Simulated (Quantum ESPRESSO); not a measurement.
# AlN (P6_3mc): thermal conductivity from displaced supercells, part 3 of 5

Aim: the lattice thermal conductivity of AlN, from forces on displaced supercells.

Quantum ESPRESSO 7.5; DFT LDA, scalar-relativistic, plane waves, GBRV ultrasoft pseudopotentials.

So far. Step 2 (A first coarse run): The start is under -3.8 GPa at this level and looks like an insulator or semiconductor on this mesh. Step 3 (Relaxation): After the last step pw.x solved the final cell once more on a basis chosen for it, which moves the energy without moving the atoms. The relaxed cell has a = 3.092, c = 4.953 Å (conventional setting).

The database entry behind the starting cell differs from later determinations by our own check (inner coordinate u about 0.002 short), so it need not match the best structure at ambient conditions.

### Step 4. Ground state at this cell

A tight ground state at this cell gives the energy of this member; its pressure is the stress at this cutoff, which can carry an offset from the finite basis.

scf.in reads:

```
 &control
    calculation='scf',
    prefix='x',
    outdir='./tmp',
    pseudo_dir='./pseudo',
    tprnfor=.true.,
    tstress=.true.,
 /
 &system
    ibrav=0,
    nat=4,
    ntyp=2,
    ecutwfc=45.0,
    ecutrho=270.0,
    occupations='fixed',
    nbnd=10,
 /
 &electrons
    conv_thr=1.0d-12,
    mixing_beta=0.7,
    electron_maxstep=100,
 /
ATOMIC_SPECIES
 Al     26.9815  Al.upf
 N      14.0070  N.upf
CELL_PARAMETERS angstrom
     3.092000000    0.000000000    0.000000000
    -1.546000000    2.678000000    0.000000000
     0.000000000    0.000000000    4.953000000
ATOMIC_POSITIONS crystal
 Al     0.333333333   0.666666667  -0.000900000
 Al     0.666666667   0.333333333   0.499100000
 N      0.333333333   0.666666667   0.380900000
 N      0.666666667   0.333333333   0.880900000
K_POINTS automatic
 9 9 6 0 0 0
```

The run is started by

```sh
OMP_NUM_THREADS=1 mpirun -n 8 pw.x -nk 8 -in scf.in > scf.out
```

Output:

```text
[banner, memory and clock lines left out]
Program PWSCF v.7.5

     Message from routine setup:
     using ibrav=0 with symmetry is DISCOURAGED, use correct ibrav instead

     G-vector sticks info

     bravais-lattice index     =            0
     lattice parameter (alat)  =       5.8430  a.u.
     unit-cell volume          =     276.7674 (a.u.)^3
     number of atoms/cell      =            4
     number of atomic types    =            2
     number of electrons       =        16.00
     number of Kohn-Sham states=           10
     kinetic-energy cutoff     =      45.0000  Ry
     charge density cutoff     =     270.0000  Ry
     scf convergence threshold =      1.0E-12
     mixing beta               =       0.7000
     number of iterations used =            8  plain     mixing
     Exchange-correlation= SLA  PZ   NOGX NOGC
                           (   1   1   0   0   0   0   0)

     celldm(1)=   5.843033  celldm(2)=   0.000000  celldm(3)=   0.000000
     celldm(4)=   0.000000  celldm(5)=   0.000000  celldm(6)=   0.000000

     crystal axes: (cart. coord. in units of alat)
               a(1) = (   1.000000   0.000000   0.000000 )
               a(2) = (  -0.500000   0.866106   0.000000 )
               a(3) = (   0.000000   0.000000   1.601876 )

     reciprocal axes: (cart. coord. in units 2 pi/alat)
               b(1) = (  1.000000  0.577296 -0.000000 )
               b(2) = (  0.000000  1.154593  0.000000 )
               b(3) = (  0.000000 -0.000000  0.624268 )

     PseudoPot. # 1 for Al read from file:
     ./pseudo/Al.upf
     Pseudo is Ultrasoft + core correction, Zval =  3.0
     Using radial grid of  893 points,  3 beta functions with:
                l(1) =   0
                l(2) =   1
                l(3) =   2
     Q(r) pseudized with  8 coefficients,  rinner =    0.900   0.900   0.900
                                                       0.900   0.900

     PseudoPot. # 2 for N  read from file:
     ./pseudo/N.upf
     Pseudo is Ultrasoft + core correction, Zval =  5.0
     Using radial grid of  729 points,  4 beta functions with:
                l(1) =   0
                l(2) =   0
                l(3) =   1
                l(4) =   1
     Q(r) pseudized with  8 coefficients,  rinner =    0.900   0.900   0.900

     atomic species   valence    mass     pseudopotential
     Al                3.00    26.98150     Al( 1.00)
     N                 5.00    14.00700     N ( 1.00)

      4 Sym. Ops. (no inversion) found ( 2 have fractional translation)

   Cartesian axes

     site n.     atom                  positions (alat units)
         1        Al     tau(   1) = (  -0.0000000   0.5774041  -0.0014417  )
         2        Al     tau(   2) = (   0.5000000   0.2887020   0.7994962  )
         3        N      tau(   3) = (  -0.0000000   0.5774041   0.6101545  )
         4        N      tau(   4) = (   0.5000000   0.2887020   1.4110924  )

     number of k points=   100

     Number of k-points >= 100: set verbosity='high' to print them.

     Dense  grid:    20749 G-vectors     FFT dimensions: (  32,  32,  50)

     Smooth grid:    11343 G-vectors     FFT dimensions: (  25,  25,  40)

     Initial potential from superposition of free atoms

     starting charge      15.9956, renormalised to      16.0000
     Starting wfcs are   16 randomized atomic wfcs

     per-process dynamical memory:    19.6 Mb

     Self-consistent Calculation

     iteration #  1     ecut=    45.00 Ry     beta= 0.70
     Davidson diagonalization with overlap
     ethr =  1.00E-02,  avg # of iterations =  2.6

     total energy              =     -53.51977609 Ry
     estimated scf accuracy    <       1.22677976 Ry

     iteration #  2     ecut=    45.00 Ry     beta= 0.70
     Davidson diagonalization with overlap
     ethr =  7.67E-03,  avg # of iterations =  2.0

     total energy              =     -53.92222054 Ry
     estimated scf accuracy    <       0.81090744 Ry

     iteration #  3     ecut=    45.00 Ry     beta= 0.70
     Davidson diagonalization with overlap
     ethr =  5.07E-03,  avg # of iterations =  2.0

     total energy              =     -54.04036461 Ry
     estimated scf accuracy    <       0.01015847 Ry

     iteration #  4     ecut=    45.00 Ry     beta= 0.70
     Davidson diagonalization with overlap
     ethr =  6.35E-05,  avg # of iterations =  3.8

     total energy              =     -54.04566502 Ry
     estimated scf accuracy    <       0.01190504 Ry

     iteration #  5     ecut=    45.00 Ry     beta= 0.70
     Davidson diagonalization with overlap
     ethr =  6.35E-05,  avg # of iterations =  1.7

     total energy              =     -54.04640099 Ry
     estimated scf accuracy    <       0.00147057 Ry

     iteration #  6     ecut=    45.00 Ry     beta= 0.70
     Davidson diagonalization with overlap
     ethr =  9.19E-06,  avg # of iterations =  2.6

     total energy              =     -54.04640820 Ry
     estimated scf accuracy    <       0.00037781 Ry

     iteration #  7     ecut=    45.00 Ry     beta= 0.70
     Davidson diagonalization with overlap
     ethr =  2.36E-06,  avg # of iterations =  2.9

     total energy              =     -54.04651970 Ry
     estimated scf accuracy    <       0.00000721 Ry

     iteration #  8     ecut=    45.00 Ry     beta= 0.70
     Davidson diagonalization with overlap
     ethr =  4.51E-08,  avg # of iterations =  1.9

     total energy              =     -54.04651971 Ry
     estimated scf accuracy    <       0.00000311 Ry

     iteration #  9     ecut=    45.00 Ry     beta= 0.70
     Davidson diagonalization with overlap
     ethr =  1.94E-08,  avg # of iterations =  1.0

     total energy              =     -54.04651969 Ry
     estimated scf accuracy    <       0.00000117 Ry

     iteration # 10     ecut=    45.00 Ry     beta= 0.70
     Davidson diagonalization with overlap
     ethr =  7.32E-09,  avg # of iterations =  1.0

     total energy              =     -54.04651953 Ry
     estimated scf accuracy    <       0.00000071 Ry

     iteration # 11     ecut=    45.00 Ry     beta= 0.70
     Davidson diagonalization with overlap
     ethr =  4.42E-09,  avg # of iterations =  1.4

     total energy              =     -54.04651955 Ry
     estimated scf accuracy    <       0.00000015 Ry

     iteration # 12     ecut=    45.00 Ry     beta= 0.70
     Davidson diagonalization with overlap
     ethr =  9.39E-10,  avg # of iterations =  1.9

     total energy              =     -54.04651954 Ry
     estimated scf accuracy    <       0.00000004 Ry

     iteration # 13     ecut=    45.00 Ry     beta= 0.70
     Davidson diagonalization with overlap
     ethr =  2.61E-10,  avg # of iterations =  2.0

     total energy              =     -54.04651955 Ry
     estimated scf accuracy    <          7.5E-11 Ry

     iteration # 14     ecut=    45.00 Ry     beta= 0.70
     Davidson diagonalization with overlap
     ethr =  4.67E-13,  avg # of iterations =  4.0

     total energy              =     -54.04651955 Ry
     estimated scf accuracy    <          1.4E-10 Ry

     iteration # 15     ecut=    45.00 Ry     beta= 0.70
     Davidson diagonalization with overlap
     ethr =  4.67E-13,  avg # of iterations =  2.5

     total energy              =     -54.04651955 Ry
     estimated scf accuracy    <          2.7E-11 Ry

     iteration # 16     ecut=    45.00 Ry     beta= 0.70
     Davidson diagonalization with overlap
     ethr =  1.66E-13,  avg # of iterations =  1.0

     total energy              =     -54.04651955 Ry
     estimated scf accuracy    <          2.0E-11 Ry

     iteration # 17     ecut=    45.00 Ry     beta= 0.70
     Davidson diagonalization with overlap
     ethr =  1.26E-13,  avg # of iterations =  2.0

     End of self-consistent calculation

     Number of k-points >= 100: set verbosity='high' to print the bands.

     highest occupied, lowest unoccupied level (ev):     7.0412   11.3969

!    total energy              =     -54.04651955 Ry
     estimated scf accuracy    <          2.6E-13 Ry

     The total energy is the sum of the following terms:
     one-electron contribution =      -1.86599890 Ry
     hartree contribution      =      11.19808033 Ry
     xc contribution           =     -19.61396652 Ry
     ewald contribution        =     -43.76463446 Ry

     convergence has been achieved in  17 iterations

     Forces acting on atoms (cartesian axes, Ry/au):

     atom    1 type  1   force =     0.00000000    0.00003455    0.00022575
     atom    2 type  1   force =     0.00000000   -0.00003455    0.00022575
     atom    3 type  2   force =    -0.00000000    0.00004016   -0.00022575
     atom    4 type  2   force =     0.00000000   -0.00004016   -0.00022575

     Total force =     0.000458     Total SCF correction =     0.000000

     Computing stress (Cartesian axis) and pressure

          total   stress  (Ry/bohr**3)                   (kbar)     P=        0.69
   0.00000758   0.00000000   0.00000000            1.11        0.00        0.00
   0.00000000   0.00000525   0.00000000            0.00        0.77        0.00
   0.00000000   0.00000000   0.00000121            0.00        0.00        0.18

     XML data file, charge density, pseudopotentials, collected wavefunctions
```

Run time: 4.2 s. Hardware: 8 MPI ranks of Arm Neoverse V2, shared host.

Numbers from this step:

```yaml
volume_per_atom: 10.25 Å³
pressure: 0.06867 GPa
gap_on_the_k_mesh: 4.356 eV
```

On a basis chosen for the relaxed cell the pressure is 0.069 GPa, small enough for phonons.

(Part 3 of 5 ends here.)

[Logs are printed without paths, hosts, clocks, repeated set-up lines and the standing remarks that a program may print on its own settings, such as how far it seeks lower states.]

[Hosts, paths, dates, database ids (printed as entryN), source tags and the programs' standing remarks are cut or masked in the printed files.]

[A step with changed settings may run another functional than the one named; its input shows which.]

[Of the runs on displaced cells, only some may be shown.]
